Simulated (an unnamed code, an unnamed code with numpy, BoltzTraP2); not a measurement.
## Rb2Te: band edges, effective masses and transport

How do electrons and holes move in Rb2Te? Find the band edges, their curvature and the transport coefficients against doping.

Main program and level: unnamed code; DFT LDA, scalar-relativistic, plane waves, PAW.

This is a report of a sequence of runs, with most program output left out.

## 1. The starting structure

It takes space group Fm-3m (No. 225, cubic). The conventional cell has a = 8.562 Å, b = 8.562 Å, c = 8.562 Å, α = 90.00°, β = 90.00°, γ = 90.00°. Nearest to Rb lie 4 Te at 3.71 Å. Te has 8 Rb at 3.71 Å nearest. Farther neighbours and most contacts between anions are not listed.

## 2. A first look on a coarse mesh

A coarse mesh with broad smearing shows cheaply whether there is a gap and how far the cell is from rest. The later settings follow from it.

Input file input.yaml:

```yaml
crystal:
  lattice:
    - [0.0, 4.281104, 4.281104]
    - [4.281104, 0.0, 4.281104]
    - [4.281104, 4.281104, 0.0]
  atoms:
    - { symbol: Rb, position: [0.25, 0.25, 0.25] }
    - { symbol: Rb, position: [0.75, 0.75, 0.75] }
    - { symbol: Te, position: [0.0, 0.0, 0.0] }
kpoints:
  mp_grid: { grid: [4, 4, 4] }
hamiltonian:
  xc: lda
scf:
  occupations: { method: gaussian, width: 0.1 }
output:
  forces: true
  stress: true
  eigenvalues: true
```

On the command line:

```console
> dft run input.yaml --threads 2 --pin off --max-ram 5120MiB --backend cpu --events-out ev --progress --plain --runs-dir out
```

It took 0.99 s on 2 threads of Arm Neoverse V1, shared host; peak memory 0.34 GiB; 1.8 s of CPU time.

This step gave:

```yaml
free_energy: -13171.6980 eV
pressure: -1.257 GPa
energy_per_atom: -4390.5660 eV
volume_per_atom: 52.31 Å³
vbm_k: 0, -0.5, -0.5
cbm_k: 0, 0, 0
gap_on_the_ground_state_mesh: 1.647 eV
direct_gap_on_the_ground_state_mesh: 1.851 eV
```

The cell starts stretched (-1.3 GPa), and the mesh shows a gap of 1.65 eV.

## 3. Relaxing the structure

Gaps and masses hang on the geometry, which is therefore relaxed at this level first.

input.yaml, the sections that differ from step 2:

```yaml
kpoints:
  mp_grid: { grid: [6, 6, 6] }
scf:
  occupations: { method: gaussian, width: 0.02 }
relax:
  adjacent_minimum: "off"
  f_tol: 0.005
  max_steps: 80
  cell: { stress_tol: 0.05 }
# crystal, hamiltonian, output: as in step 2
```

It took 8.7 s on 2 threads; peak memory 0.4 GiB; 17 s of CPU time.

Relaxation path:

```csv
step,energy less that of the first step (eV),largest force component (eV/Å),pressure (GPa),volume (Å³)
1,0.0000,0.0000,-1.26,156.93
2,-0.0433,0.0000,-0.83,150.39
3,-0.0680,0.0000,0.22,139.16
4,-0.0692,0.0000,-0.03,141.37
5*,-0.0685,0.0000,-0.03,141.37
```

Relaxation steps marked * repeat the geometry before them on a plane-wave basis chosen anew for their cell, so energy and pressure can jump there.

The run keeps the 48 symmetry operations that it works with, so distortions that break them were not tested.

```csv
"conventional cell, symmetrised",before,after,change
a (Å),8.562,8.269,-3.4 %
b (Å),8.562,8.269,-3.4 %
c (Å),8.562,8.269,-3.4 %
volume (Å³/atom),52.31,47.12,-9.9 %
```

Final coordinates:

```xyz
3
Lattice="0.0000 4.1347 4.1347 4.1347 0.0000 4.1347 4.1347 4.1347 0.0000" Properties=species:S:1:pos:R:3 pbc="T T T"
Rb    2.0674    2.0674    2.0674
Rb    6.2021    6.2021    6.2021
Te    0.0000    0.0000    0.0000
```

This step gave:

| Item | Value |
| --- | --- |
| free energy | -13171.7671 eV |
| pressure | -0.02852 GPa |
| energy per atom | -4390.5890 eV |
| volume per atom | 47.12 Å³ |
| gap on the ground-state mesh | 1.804 eV |
| direct gap on the ground-state mesh | 2.120 eV |

The relaxation ends with a pressure of -0.03 GPa.

## 4. Relaxing the structure

This relaxation starts from the cell in which the run before ended, with a plane-wave basis chosen for that cell.

input.yaml, the sections that differ from step 3:

```yaml
crystal:
  lattice:
    - [0.0, 4.1347272995, 4.1347272995]
    - [4.1347272995, 0.0, 4.1347272995]
    - [4.1347272995, 4.1347272995, 0.0]
  atoms:
    - { symbol: Rb, position: [0.25, 0.25, 0.25] }
    - { symbol: Rb, position: [0.75, 0.75, 0.75] }
    - { symbol: Te, position: [0.0, 0.0, 0.0] }
output:
  forces: true
  stress: true
  eigenvalues: true
  write_density: true
  write_potential: true
  elf: true
  volumetric_format: npy
# kpoints, hamiltonian, scf, relax: as in step 3
```

The job ended after 3.7 s (2 threads; peak memory 0.38 GiB).

Little changed from the start: no atom moved by 0.005 Å and no cell edge by 0.1 %.

## 5. Tight relaxation

The runs that follow take small differences, which need a base closer to rest than an ordinary relaxation gives.

input.yaml, the sections that differ from step 4:

```yaml
scf:
  occupations: { method: fixed }
output:
  forces: true
  stress: true
  eigenvalues: true
relax:
  adjacent_minimum: "off"
  f_tol: 0.001
  max_steps: 60
  cell: { stress_tol: 0.01 }
# crystal, kpoints, hamiltonian: as in step 4
```

The job ended after 6.1 s (2 threads; peak memory 0.38 GiB; 12 s of CPU time).

Little changed from the start: no atom moved by 0.005 Å and no cell edge by 0.1 %.

Numbers from this step:

```
pressure                            : -6.05e-5 GPa
volume per atom                     : 47.04 Å³
gap on the ground-state mesh        : 1.807 eV
direct gap on the ground-state mesh : 2.125 eV
```

## 6. Bands over the whole zone

Transport needs the bands over the whole zone. They are solved at fixed density on 12×12×12 points, with empty bands.

Input file input.yaml:

```yaml
crystal:
  lattice:
    - [0.0, 4.1321133754, 4.1321133754]
    - [4.1321133754, 0.0, 4.1321133754]
    - [4.1321133754, 4.1321133754, 0.0]
  atoms:
    - { symbol: Rb, position: [0.25, 0.25, 0.25] }
    - { symbol: Rb, position: [0.75, 0.75, 0.75] }
    - { symbol: Te, position: [0.0, 0.0, 0.0] }
kpoints:
  mp_grid: { grid: [6, 6, 6] }
  band_path:
    path:
      - [[0.0, 0.0, 0.0], [0.5, 0.0, 0.5], [0.625, 0.25, 0.625]]
      - [[0.375, 0.375, 0.75], [0.0, 0.0, 0.0], [0.5, 0.5, 0.5], [0.5, 0.25, 0.75], [0.5, 0.0, 0.5]]
    npoints: 8
hamiltonian:
  xc: lda
scf:
  occupations: { method: gaussian, width: 0.01 }
  n_extra_bands: 9
output:
  eigenvalues: true
  boltztrap: { nscf_kmesh: [12, 12, 12] }
checkpoint:
  read: start.run
  write: ck
  compress: false
  write_wavefunctions: false
  write_every: 100000
```

Wall time 8.1 s (2 threads); peak memory 0.38 GiB; 16 s of CPU time.

The electronic bands at the labelled points (eV, zero at the Fermi level of the run; v1 is the highest filled band, c1 the lowest empty one):

```csv
point,v3,v2,v1,c1,c2,c3,c4
Γ,-1.22,-1.22,-1.22,0.90,3.31,3.31,5.59
halfway,-1.66,-1.06,-1.06,2.24,3.00,3.71,4.17
X,-1.84,-0.90,-0.90,1.90,2.98,4.33,4.97
halfway,-1.78,-0.98,-0.91,1.95,3.08,4.38,4.71
U,-1.60,-1.15,-0.94,2.08,3.29,4.38,4.50
jump to K,-1.60,-1.15,-0.94,2.08,3.29,4.38,4.50
halfway,-1.53,-1.13,-1.11,2.31,3.32,3.48,4.62
Γ,-1.22,-1.22,-1.22,0.90,3.31,3.31,5.59
halfway,-1.51,-1.13,-1.13,1.96,3.46,3.46,4.44
L,-1.60,-1.04,-1.04,2.96,3.13,3.73,3.73
halfway,-1.50,-1.23,-0.98,2.42,3.40,3.96,4.00
W,-1.40,-1.40,-0.91,2.06,3.66,3.66,4.52
halfway,-1.72,-1.06,-0.91,1.98,3.17,4.25,4.74
X,-1.84,-0.90,-0.90,1.90,2.98,4.33,4.97
```

On this path the gap is indirect, 1.81 eV, with the valence top at X and the conduction bottom at Γ. The least direct gap is 2.12 eV.

## 7. Effective masses

The curvature is taken from levels at small steps around each extremum, in 13 directions and at two step lengths.

input.yaml, the sections that differ from step 6:

```yaml
kpoints:
  mp_grid: { grid: [6, 6, 6] }
output:
  eigenvalues: true
  eigenstates:
    kpoints:
      - [0.0, 0.0, 0.0]
      - [0.0, 0.00526117, 0.00526117]
      - [0.00526117, 0.0, 0.00526117]
      - [0.00526117, 0.00526117, 0.0]
      - [0.003720209, 0.003720209, 0.007440418]
      - [-0.003720209, 0.003720209, 0.0]
      - [0.003720209, 0.007440418, 0.003720209]
      - [-0.003720209, 0.0, 0.003720209]
      [... 151 more points cut here ...]
# crystal, hamiltonian, scf, checkpoint: as in step 6
```

Wall time 12 s (2 threads); peak memory 0.51 GiB.

This step gave:

```
gap                             : 1.807 eV
least direct gap at the extrema : 2.125 eV
```

Principal masses from central differences at 0.008 and 0.03 1/Å; none where several bands meet, where no mass tensor could be fitted or where the gap at the point is too small for a parabola. Band extrema:

```csv
band,point,k1,k2,k3,valleys in the zone,degeneracy,E - E_VBM (eV),direct gap there (eV),m1 (m_e),m2 (m_e),m3 (m_e),DOS mass of one valley (m_e),conductivity mass (m_e),non-parabolicity (1/eV)
conduction,Γ,0,0,0,1,1,1.807,2.125,0.277,0.277,0.277,0.277,0.277,-
conduction,X,0,-0.5,-0.5,3,1,2.805,2.805,0.623,1.57,1.57,1.16,1.04,-
valence,X,0,-0.5,-0.5,3,2,0,2.805,-,-,-,-,-,-
```

Cartesian directions of the cell. Directional masses, by row:

```csv
band,point,branch from the edge,offset from the edge (eV),m along 100 (m_e),m along 010 (m_e),m along 001 (m_e),m along 110 (m_e),m along 101 (m_e),m along 011 (m_e),m along 111 (m_e)
conduction,Γ,1,0,0.277,0.277,0.277,0.277,0.277,0.277,0.277
conduction,X,1,0,0.623,1.58,1.58,0.892,0.892,1.57,1.04
valence,X,1,0,2.95,23,23,5.22,5.22,7.69,5.01
valence,X,2,0,2.95,0.837,0.837,1.31,1.31,0.903,1.18
```

Band alignment, in eV, zero at the valence-band maximum:

```csv
,energy (eV)
conduction Γ,1.81
conduction X,2.81
valence X,0.00
valence X,0.00
```

The refined gap is 1.807 eV, within a few meV of the value on the ground-state mesh. Spin–orbit coupling is left out, and with these heavy atoms it can move the edges and change the masses.

## 8. Transport from the interpolated bands

The bands are interpolated by star functions and summed on a fine mesh. With rigid bands and one relaxation time τ, the Seebeck coefficient is free of τ and the conductivities scale with it.

This step: DFT LDA, scalar-relativistic, plane waves, PAW (unnamed code with numpy post-processing).

Numbers from this step:

| Item | Value |
| --- | --- |
| hole density-of-states mass at 300 K | 17 m_e, all valleys |
| electron density-of-states mass at 300 K | 0.281 m_e, all valleys; rough where light |
| gap used | 1.807 eV |

Rigid bands, constant relaxation time; rows that the mesh does not resolve are left out; x, y and z agree. Transport, by row, the first 40 of 47 rows:

```csv
T (K),"doping (cm^-3, + holes)",mu - E_VBM (eV),S x (uV/K),sigma/tau x (1/(Ω m s)),kappa_e/tau x (W/(m K s)),S² sigma/tau x (W/(m K² s)),"R_H, B along z (cm³/C)",Lorenz number (1e-8 V²/K²),conductivity mass (m_e),minority/majority carriers,mean S with tau ~ 1/DOS (uV/K)
300,-1.00e21,2.778,-14.2,5.75e19,4.39e14,1.17e10,-0.00626,2.54,0.49,3.80e-47,38.4
300,-3.00e20,2.316,-20.6,2.30e19,1.67e14,9.74e9,-0.0208,2.43,0.368,7.40e-39,-10.3
300,-1.00e20,2.067,-40.8,8.76e18,6.19e13,1.46e10,-0.0623,2.36,0.322,3.30e-34,-19.1
300,-3.00e19,1.924,-85,2.81e18,1.85e13,2.03e10,-0.208,2.2,0.301,2.80e-31,-51
300,-1.00e19,1.855,-150.1,9.58e17,5.85e12,2.16e10,-0.626,2.03,0.294,1.20e-29,-107.8
300,-3.00e18,1.808,-239.9,2.91e17,1.68e12,1.67e10,-2.09,1.93,0.291,2.50e-28,-193.6
300,-1.00e18,1.775,-330.2,9.74e16,5.52e11,1.06e10,-6.27,1.89,0.289,2.70e-27,-282.3
300,-1.00e17,1.714,-526.5,9.76e15,5.47e10,2.71e9,-62.7,1.87,0.289,2.90e-25,-478
300,1.00e17,0.2527,1015,5.27e14,2.05e9,5.43e8,85.7,1.29,5.34,2.90e-25,1007
300,1.00e18,0.1931,816.3,5.27e15,2.05e10,3.51e9,8.57,1.29,5.34,2.90e-27,808.5
300,3.00e18,0.1647,721.6,1.58e16,6.14e10,8.24e9,2.86,1.29,5.34,3.20e-28,713.9
300,1.00e19,0.1336,617.9,5.27e16,2.05e11,2.01e10,0.858,1.29,5.34,2.90e-29,610.1
300,3.00e19,0.105,523.2,1.58e17,6.15e11,4.33e10,0.286,1.3,5.35,3.20e-30,515.5
300,1.00e20,0.0735,419.4,5.26e17,2.06e12,9.25e10,0.086,1.3,5.36,2.80e-31,411.8
300,3.00e20,0.0438,324.8,1.57e18,6.22e12,1.66e11,0.0288,1.32,5.39,3.00e-32,317.5
300,1.00e21,0.0082,221.3,5.13e18,2.13e13,2.51e11,0.00883,1.39,5.5,2.30e-33,214.9
600,-1.00e21,2.745,-30.8,5.61e19,8.98e14,5.32e10,-0.00641,2.67,0.502,3.50e-23,38
600,-3.00e20,2.31,-41,2.28e19,3.23e14,3.84e10,-0.0208,2.36,0.37,5.20e-19,-18.1
600,-1.00e20,2.058,-79,8.62e18,1.14e14,5.39e10,-0.0625,2.2,0.327,2.00e-16,-42
600,-3.00e19,1.905,-148.4,2.74e18,3.30e13,6.03e10,-0.208,2.01,0.309,1.30e-14,-100.2
600,-1.00e19,1.818,-229.9,9.31e17,1.07e13,4.92e10,-0.626,1.91,0.303,2.10e-13,-177.2
600,-3.00e18,1.745,-328.4,2.81e17,3.15e12,3.03e10,-2.09,1.86,0.3,2.90e-12,-273.9
600,-1.00e18,1.685,-421.5,9.40e16,1.04e12,1.67e10,-6.26,1.85,0.3,2.80e-11,-366.5
600,-1.00e17,1.564,-619.2,9.41e15,1.04e11,3.61e9,-62.6,1.84,0.299,2.80e-9,-563.9
600,1.00e17,0.5469,1069,4.46e14,3.04e9,5.10e8,96.9,1.14,6.32,2.80e-9,1075
600,1.00e18,0.4278,870.6,4.46e15,3.04e10,3.38e9,9.69,1.14,6.32,2.80e-11,876.7
600,3.00e18,0.371,776,1.34e16,9.13e10,8.06e9,3.23,1.14,6.32,3.20e-12,782
600,1.00e19,0.3087,672.2,4.46e16,3.04e11,2.01e10,0.969,1.14,6.32,2.80e-13,678.3
600,3.00e19,0.2518,577.5,1.34e17,9.13e11,4.46e10,0.323,1.14,6.32,3.20e-14,583.6
600,1.00e20,0.1891,473.8,4.45e17,3.05e12,9.99e10,0.097,1.14,6.33,2.80e-15,480
600,3.00e20,0.1311,379.1,1.33e18,9.17e12,1.91e11,0.0324,1.15,6.36,3.10e-16,385.6
600,1.00e21,0.0647,275.2,4.37e18,3.09e13,3.31e11,0.00983,1.18,6.45,2.50e-17,282.9
900,-3.00e20,2.3,-61.7,2.25e19,4.65e14,8.54e10,-0.0209,2.3,0.376,2.70e-12,-27
900,-1.00e20,2.042,-112.5,8.43e18,1.58e14,1.07e11,-0.0627,2.09,0.334,2.20e-10,-66.2
900,-3.00e19,1.872,-193.8,2.66e18,4.61e13,1.00e11,-0.209,1.93,0.318,6.60e-9,-139.2
900,-1.00e19,1.763,-280.8,9.02e17,1.51e13,7.11e10,-0.627,1.86,0.313,8.10e-8,-223.4
900,-3.00e18,1.661,-381.7,2.72e17,4.50e12,3.96e10,-2.09,1.84,0.311,1.00e-6,-323.2
900,-1.00e18,1.573,-475.5,9.08e16,1.50e12,2.05e10,-6.27,1.83,0.31,9.40e-6,-416.7
900,-1.00e17,1.394,-673.3,9.10e15,1.51e11,4.13e9,-62.6,1.85,0.31,9.50e-4,-614.5
900,1.00e17,0.854,1042,4.01e14,4.61e10,4.36e8,60.4,12.8,7.03,9.50e-4,-
```

(Continued in part 2 of 2.)

[Launcher and loader lines and one remark on files are left out of these logs.]

[Logs are printed without paths, hosts, clocks, repeated set-up lines and the standing remarks that a program may print on its own settings, such as how far it seeks lower states.]

[Hosts, paths, dates, database ids (printed as entryN), source tags and the programs' standing remarks are cut or masked in the printed files.]
